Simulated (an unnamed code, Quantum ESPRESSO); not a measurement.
## MgO (P-6m2): zone-centre phonons

Aim: the zone-centre modes of MgO (P-6m2).

Main program and level: Quantum ESPRESSO 7.5; DFT LDA, scalar-relativistic, plane waves, PseudoDojo norm-conserving pseudopotentials.

This is a report of a sequence of runs, with most program output left out.

### 1. The structure

It takes space group P-6m2 (No. 187, hexagonal). The conventional cell has a = 2.938 Å, b = 2.938 Å, c = 2.680 Å, α = 90.00°, β = 90.00°, γ = 120.00°. Nearest to Mg lie 6 O at 2.16 Å. O has 6 Mg at 2.16 Å nearest. Farther neighbours and most contacts between anions are not listed.

### 2. A probe with smearing

A cheap run with smearing and empty bands tells whether the crystal has a gap, which decides between fixed occupations and smearing later on.

Input file probe.in:

```
&CONTROL
  calculation = 'scf'
  prefix      = 'x'
  outdir      = './tmp'
  pseudo_dir  = './pseudo'
  tprnfor     = .true.
  tstress     = .true.
  verbosity   = 'high'
/
&SYSTEM
  ibrav       = 0
  nat         = 2
  ntyp        = 2
  ecutwfc     = 84.0
  occupations = 'smearing'
  smearing    = 'gaussian'
  degauss     = 0.01
/
&ELECTRONS
  conv_thr         = 1.0d-07
  mixing_beta      = 0.7
  electron_maxstep = 100
/
ATOMIC_SPECIES
 Mg     24.3050  Mg.upf
 O      15.9990  O.upf
CELL_PARAMETERS angstrom
     2.938020900    0.000000000    0.000000000
    -1.469010450    2.544400740    0.000000000
     0.000000000    0.000000000    2.679680000
ATOMIC_POSITIONS crystal
 Mg     0.000000000   0.000000000   0.000000000
 O      0.333333330   0.666666670   0.500000000
K_POINTS automatic
 9 9 6 0 0 0
```

The run is started by

```
> OMP_NUM_THREADS=1 mpirun -n 4 pw.x -nk 4 -in probe.in > probe.out
```

Read from the output:

- volume per atom: 10.02 Å³
- pressure: -9.384 GPa
- gap on the k-mesh: 2.968 eV

A gap of 3.0 eV opens on this mesh, so the crystal is taken as an insulator; the start stands at -9.4 GPa.

### 3. Relaxing the cell and atoms

Frequencies change by per cents with a per cent of volume, so the structure is first brought to rest at this level of theory.

Input file relax.in:

```
&CONTROL
  calculation   = 'vc-relax'
  prefix        = 'x'
  outdir        = './tmp'
  pseudo_dir    = './pseudo'
  tprnfor       = .true.
  tstress       = .true.
  forc_conv_thr = 2.0d-05
  etot_conv_thr = 1.0d-07
  nstep         = 40
/
&SYSTEM
  ibrav       = 0
  nat         = 2
  ntyp        = 2
  ecutwfc     = 84.0
  occupations = 'fixed'
  nbnd        = 10
/
&ELECTRONS
  conv_thr         = 1.0d-11
  mixing_beta      = 0.7
  electron_maxstep = 100
/
&IONS
/
&CELL
  press_conv_thr = 0.1
/
ATOMIC_SPECIES
 Mg     24.3050  Mg.upf
 O      15.9990  O.upf
CELL_PARAMETERS angstrom
     2.938020900    0.000000000    0.000000000
    -1.469010450    2.544400740    0.000000000
     0.000000000    0.000000000    2.679680000
ATOMIC_POSITIONS crystal
 Mg     0.000000000   0.000000000   0.000000000
 O      0.333333330   0.666666670   0.500000000
K_POINTS automatic
 9 9 8 0 0 0
```

The run is started by

```
> OMP_NUM_THREADS=1 mpirun -n 4 pw.x -nk 4 -in relax.in > relax.out
```

Relaxation path:

```
step  energy less that of the first step (eV)  largest force (eV/Å)  pressure (GPa)  volume (Å³)
   1                                   0.0000                0.0000           -9.35        20.03
   2                                  -0.0365                0.0000           -2.83        19.09
   3                                  -0.0400                0.0000            0.30        18.70
   4                                  -0.0400                0.0000           -0.01        18.73
   5                                  -0.0400                0.0000            0.00        18.73
   6                                  -0.0398                0.0000           -0.06        18.73
```

| conventional cell, symmetrised | before | after | change |
| --- | --- | --- | --- |
| a (Å) | 2.938 | 2.871 | -2.3 % |
| b (Å) | 2.938 | 2.871 | -2.3 % |
| c (Å) | 2.680 | 2.624 | -2.1 % |
| volume (Å³/atom) | 10.02 | 9.37 | -6.5 % |

The relaxed structure:

```
Mg O
1.0
     2.87104    0.00000    0.00000
    -1.43552    2.48639    0.00000
     0.00000    0.00000    2.62384
Mg O
1 1
Direct
  0.00000 0.00000 0.00000
  0.33333 0.66667 0.50000
```

The last row of the table of steps is pw.x's closing run on a basis chosen anew for the final cell, so its energy can jump.

Read from the output:

```
volume per atom   : 9.365 Å³
pressure          : -0.05567 GPa
gap on the k-mesh : 3.502 eV
```

The volume changes by -6.5 % from the cell with which this run began.

### 4. Ground state

Perturbation theory inherits every error of the wavefunctions, so the threshold is set near the limit of the arithmetic. With a gap, occupations are fixed, which also allows the response to an electric field.

Input file scf.in:

```
&CONTROL
  calculation = 'scf'
  prefix      = 'x'
  outdir      = './tmp'
  pseudo_dir  = './pseudo'
  tprnfor     = .true.
  tstress     = .true.
/
&SYSTEM
  ibrav       = 0
  nat         = 2
  ntyp        = 2
  ecutwfc     = 84.0
  occupations = 'fixed'
  nbnd        = 10
/
&ELECTRONS
  conv_thr         = 1.0d-12
  mixing_beta      = 0.7
  electron_maxstep = 100
/
ATOMIC_SPECIES
 Mg     24.3050  Mg.upf
 O      15.9990  O.upf
CELL_PARAMETERS angstrom
     2.871037322    0.000000000    0.000000000
    -1.435518661    2.486391256    0.000000000
     0.000000000    0.000000000    2.623841066
ATOMIC_POSITIONS crystal
 Mg     0.000000000   0.000000000   0.000000000
 O      0.333333333   0.666666667   0.500000000
K_POINTS automatic
 9 9 8 0 0 0
```

The run is started by

```
> OMP_NUM_THREADS=1 mpirun -n 4 pw.x -nk 4 -in scf.in > scf.out
```

The cell stands at -0.056 GPa, close enough for phonons.

### 5. Zone-centre response

At q = 0 one unit cell holds all displacements; symmetry groups them into irreducible representations that are solved one by one. The response to a field gives ε∞ and the Born charges, which polar modes need.

Input file ph.in:

```
phonons
&INPUTPH
  prefix = 'x'
  outdir = './tmp'
  fildyn = 'g.dyn'
  tr2_ph = 1.0d-18
  epsil  = .true.
/
0.000000000 0.000000000 0.000000000
```

The run is started by

```
> OMP_NUM_THREADS=1 mpirun -n 4 ph.x -nk 4 -in ph.in > ph.out
```

Numbers from this step:

* miss of the charge sum rule: 0.004230 e
* largest acoustic frequency at the zone centre before the sum rule: 14.89 cm⁻¹
* highest optical zone-centre mode (no LO-TO term): 358.3 cm⁻¹
* lowest optical zone-centre mode: 346.6 cm⁻¹
* mean high-frequency dielectric constant: 3.379
* largest Born charge in size (third of the trace): 2.016 e

Born charge (rows field, columns displacement), before the sum rule (e), principal values of the symmetric part by kind of site:

```
atom  atoms with these values    low  middle   high   mean
 Mg1                        1   1.98    1.98   2.09   2.01
  O2                        1  -2.10   -1.98  -1.98  -2.02
```

In full for O2:

```
-1.98  0.00  0.00
 0.00 -1.98  0.00
 0.00  0.00 -2.10
```

High-frequency dielectric tensor:

```
3.35 0.00 0.00
0.00 3.35 0.00
0.00 0.00 3.43
```

The acoustic modes at Γ come out as far as 14.9 cm⁻¹ from zero, where they should vanish, a sizeable error of basis and grid; the Born charges miss their sum rule by 0.0042 e, which is good.

### 6. Zone-centre analysis

A rigid shift of the crystal must cost nothing, but grids and finite bases break this; the acoustic sum rule is imposed before the matrix is diagonalised again. With Born charges the intensities follow, and the static dielectric tensor.

Input file dynmat.in:

```
&INPUT
  fildyn = 'g.dyn'
  asr    = 'simple'
  fileig = 'dynmat.eig'
  lperm  = .true.
/
```

The run is started by

```
> dynmat.x -in dynmat.in > dynmat.out
```

Numbers from this step:

```
highest optical zone-centre mode (no LO-TO term) : 358.1 cm⁻¹
lowest optical zone-centre mode                  : 346.5 cm⁻¹
mean static dielectric constant                  : 12.38
```

Unit eigenvectors of the mass-weighted matrix after the sum rule; no LO-TO term. Modes at Γ, with each element's share of the kinetic energy:

```
mode  frequency (cm⁻¹)  symmetry  Mg %  O %
   1               0.0  acoustic    60   40
   2               0.0  acoustic    60   40
   3               0.0  acoustic    60   40
   4             346.5        E'    40   60
   5             346.5        E'    40   60
   6             358.1      A''2    40   60
```

Displacements in mode 4 (346.5 cm⁻¹), the largest set to 1:
```
Mg1  0.00 -0.66  0.00
O2   0.00  1.00  0.00
```

Displacements in mode 6 (358.1 cm⁻¹), the largest set to 1:
```
Mg1  0.00  0.00 -0.66
O2   0.00  0.00  1.00
```

Degenerate modes summed, no LO-TO term. Infrared lines, with heights relative to the strongest:

| position (cm⁻¹) | lines merged | label | IR intensity, relative |
| --- | --- | --- | --- |
| 346 | 2 | E' | 100 |
| 358 | 1 | A''2 | 56 |

Static dielectric tensor (ions relaxed, fixed cell):

```
12.20  0.00  0.00
 0.00 12.20  0.00
 0.00  0.00 12.74
```

The rule moves no optical mode by more than 0.2 cm⁻¹.

### 7. Sum rules set otherwise: a sum rule for molecules or wires on a crystal

This rule also removes rotations, which suits molecules and not a crystal; it is tried to see the harm.

Input file dynmat.in:

```
&INPUT
  fildyn = 'g.dyn'
  asr    = 'zero-dim'
  fileig = 'dynmat.eig'
  lperm  = .true.
/
```

The run is started by

```
> dynmat.x -in dynmat.in > dynmat.out
```

The program raised no error, yet the settings are not those of a careful run.

The fault: a sum rule for molecules or wires on a crystal; 2 optical modes are projected out to zero frequency, as if they were rotations, and the static dielectric tensor is spoilt.

For a crystal the rule has to be 'simple' or 'crystal'.

Zone-centre frequencies as printed; negative means imaginary. Modes:

```csv
mode,frequency (cm⁻¹)
1,0
2,0
3,0
4,0
5,0
6,351.2
```

### 8. Sum rules set otherwise (asr crystal)

The rule can be imposed in more than one way; the choices should agree where the raw error is small.

Input file dynmat.in:

```
&INPUT
  fildyn = 'g.dyn'
  asr    = 'crystal'
  fileig = 'dynmat.eig'
  lperm  = .true.
/
```

The run is started by

```
> dynmat.x -in dynmat.in > dynmat.out
```

This step gave:

- highest optical zone-centre mode (no LO-TO term): 358.5 cm⁻¹
- lowest optical zone-centre mode: 346.6 cm⁻¹
- mean static dielectric constant: 12.37

Zone-centre frequencies as printed; negative means imaginary. Modes:

```
mode  frequency (cm⁻¹)
   1                 0
   2                 0
   3                 0
   4             346.6
   5             346.6
   6             358.5
```

Against the first rule no mode moves by more than 0.4 cm⁻¹.

### 9. Modes along a direction of q (1 0 0)

A longitudinal polar mode sets up a macroscopic field that stiffens it; the term hangs on the direction from which q goes to zero.

Input file dynmat.in:

```
&INPUT
  fildyn = 'g.dyn'
  asr    = 'simple'
  fileig = 'dynmat.eig'
  q(1)   = 1.0
  q(2)   = 0.0
  q(3)   = 0.0
/
```

The run is started by

```
> dynmat.x -in dynmat.in > dynmat.out
```

Numbers from this step:

* highest mode moved by the LO-TO term: 661.1 cm⁻¹

Zone-centre frequencies as printed; negative means imaginary. Modes:

```csv
mode,frequency (cm⁻¹)
1,0
2,0
3,0
4,346.5
5,358.1
6,661.1
```

The field moves one mode, from 346 to 661 cm⁻¹; the others stay.

### 10. The LO-TO splitting (0 0 1)

Input file dynmat.in:

```
&INPUT
  fildyn = 'g.dyn'
  asr    = 'simple'
  fileig = 'dynmat.eig'
  q(1)   = 0.0
  q(2)   = 0.0
  q(3)   = 1.0
/
```

The run is started by

```
> dynmat.x -in dynmat.in > dynmat.out
```

Read from the output:

```
highest mode moved by the LO-TO term : 689.9 cm⁻¹
```

Zone-centre frequencies as printed; negative means imaginary. Modes:

```
mode  frequency (cm⁻¹)
   1                 0
   2                 0
   3                 0
   4             346.5
   5             346.5
   6             689.9
```

The field moves one mode, from 358 to 690 cm⁻¹; the others stay.

### 11. The LO-TO splitting (1 1 1)

Input file dynmat.in:

```
&INPUT
  fildyn = 'g.dyn'
  asr    = 'simple'
  fileig = 'dynmat.eig'
  q(1)   = 1.0
  q(2)   = 1.0
  q(3)   = 1.0
/
```

The run is started by

```
> dynmat.x -in dynmat.in > dynmat.out
```

Numbers from this step:

- highest mode moved by the LO-TO term: 671.2 cm⁻¹

Zone-centre frequencies as printed; negative means imaginary. Modes:

| mode | frequency (cm⁻¹) |
| --- | --- |
| 1 | 0 |
| 2 | 0 |
| 3 | 0 |
| 4 | 346.5 |
| 5 | 353.9 |
| 6 | 671.2 |

The field moves 2 modes; the highest of them now lies at 671 cm⁻¹, where the highest that moved away lay at 358.

### 12. Cross-check with the unnamed code

A second program on the same cell, potentials, cutoff and meshes tests the implementation of the phonon response, not its convergence. Its field response is summed in its own way. Its k mesh is centred on Γ.

This step: DFT LDA, scalar-relativistic, plane waves, PseudoDojo norm-conserving pseudopotentials (unnamed code).

Input file input.yaml:

```yaml
crystal:
  lattice:
    - [2.8710373216, 0.0, 0.0]
    - [-1.4355186611, 2.4863912556, 0.0]
    - [0.0, 0.0, 2.623841066]
  atoms:
    - { symbol: Mg, position: [0.0, 0.0, 0.0] }
    - { symbol: O, position: [0.3333333333, 0.6666666667, 0.5] }
kpoints:
  mp_grid: { grid: [9, 9, 8] }
hamiltonian:
  xc: lda
  pseudopotentials: { kind: nc, accuracy: standard }
scf:
  occupations: { method: fixed }
output:
  eigenvalues: true
basis:
  ecutwfc: 1142.878
phonons:
  method: dfpt
  dielectric: true
  rigid_motions: translations
```

The run is started by

```
> dft run input.yaml --threads 4 --pin off --max-ram 8192MiB --backend cpu --events-out ev --progress --plain --runs-dir out
```

Elapsed: 30 s, on 4 threads; peak memory 0.88 GiB.

Numbers from this step:

```yaml
sum_rule_residual_before_enforcement: 3.09e-4 eV/Å²
miss_of_the_charge_sum_rule: 5.64e-4 e
estimated_error_of_the_dielectric_tensor: 0.007900
estimated_error_of_the_born_charges: 0.01080 e
highest_optical_zone_centre_mode_no_lo_to_term: 358.1 cm⁻¹
lowest_optical_zone_centre_mode: 346.4 cm⁻¹
mean_high_frequency_dielectric_constant: 3.373
largest_born_charge_in_size_third_of_the_trace: 2.014 e
highest_mode_moved_by_the_lo_to_term: 690.8 cm⁻¹
```

Transverse modes. Infrared lines, with heights relative to the strongest:

```
position (cm⁻¹)  label  IR intensity ((D/Å)²/amu), degenerate modes summed, relative
            346     E'                                                           100
            358   A2''                                                            56
```

The log warns that the force constants on this k mesh are to be taken as unconverged.

### 13. The two compared: QE PseudoDojo and the unnamed code, PseudoDojo

Numbers from this step:

```yaml
root_mean_square_difference: 0.07 cm⁻¹
largest_difference: 0.09 cm⁻¹
```

Frequencies side by side, by row:

```
q (reciprocal lattice)  mode  QE PseudoDojo (cm⁻¹)  unnamed, PseudoDojo (cm⁻¹)
                 0 0 0     1                     0                          0
                 0 0 0     2                     0                          0
                 0 0 0     3                     0                          0
                 0 0 0     4                 346.5                      346.4
                 0 0 0     5                 346.5                      346.4
                 0 0 0     6                 358.1                      358.1
```

The two runs side by side. Further quantities:

| quantity | QE PseudoDojo | unnamed code, PseudoDojo |
| --- | --- | --- |
| mean ε∞ | 3.379 | 3.373 |
| largest Born charge in size (e; the first before, the second after the charge sum rule) | 2.016 | 2.014 |

At the zone centre the largest difference (acoustic modes at Γ apart) is 0.03 % of the highest mode.

### 14. Summary of results

| Item | Value |
| --- | --- |
| space group after relaxation | P-6m2 |
| volume per atom | 9.37 Å³ |
| gap on the k-mesh | 3.50 eV |
| highest optical zone-centre mode (no LO-TO term) | 358.1 cm⁻¹ |
| lowest optical zone-centre mode | 346.5 cm⁻¹ |
| highest mode moved by the LO-TO term | 689.9 cm⁻¹ |
| mean high-frequency dielectric constant | 3.38 |
| largest Born charge in size (third of the trace) | 2.02 e |
| mean static dielectric constant | 12.4 |
| imaginary optical modes at the zone centre (no q mesh in this session) | none |
| largest difference from the unnamed code, PseudoDojo | 0.09 cm⁻¹ |

**Reading.** At the LDA level the optical modes of MgO (P-6m2) at the zone centre (no LO-TO term) run from 346 to 358 cm⁻¹. Along the directions run, the highest mode that the macroscopic field moves lies at 690 cm⁻¹. Lattice motion raises the mean dielectric constant from 3.379 to 12.38. The Born charge of O is -2.016 e against a formal charge of -2, close to the ionic value. QE PseudoDojo and the unnamed code, PseudoDojo agree to 0.09 cm⁻¹ (0.03 % of the highest mode compared) on all solved modes but the acoustic ones at Γ, without the LO-TO term. These are harmonic frequencies at zero temperature: anharmonic shifts and linewidths and thermal expansion are left out. The unnamed code's log warns that force constants on this k mesh are to be taken as unconverged, an error that the frequencies of both programs share. The structure comes from a database and need not be the phase that is stable at ambient conditions.

[Host names and launcher messages were left out of these logs when they were recorded.]

[Logs are printed without paths, hosts, clocks, repeated set-up lines and the standing remarks that a program may print on its own settings, such as how far it seeks lower states.]

[Hosts, paths, dates, database ids (printed as entryN), source tags and the programs' standing remarks are cut or masked in the printed files.]
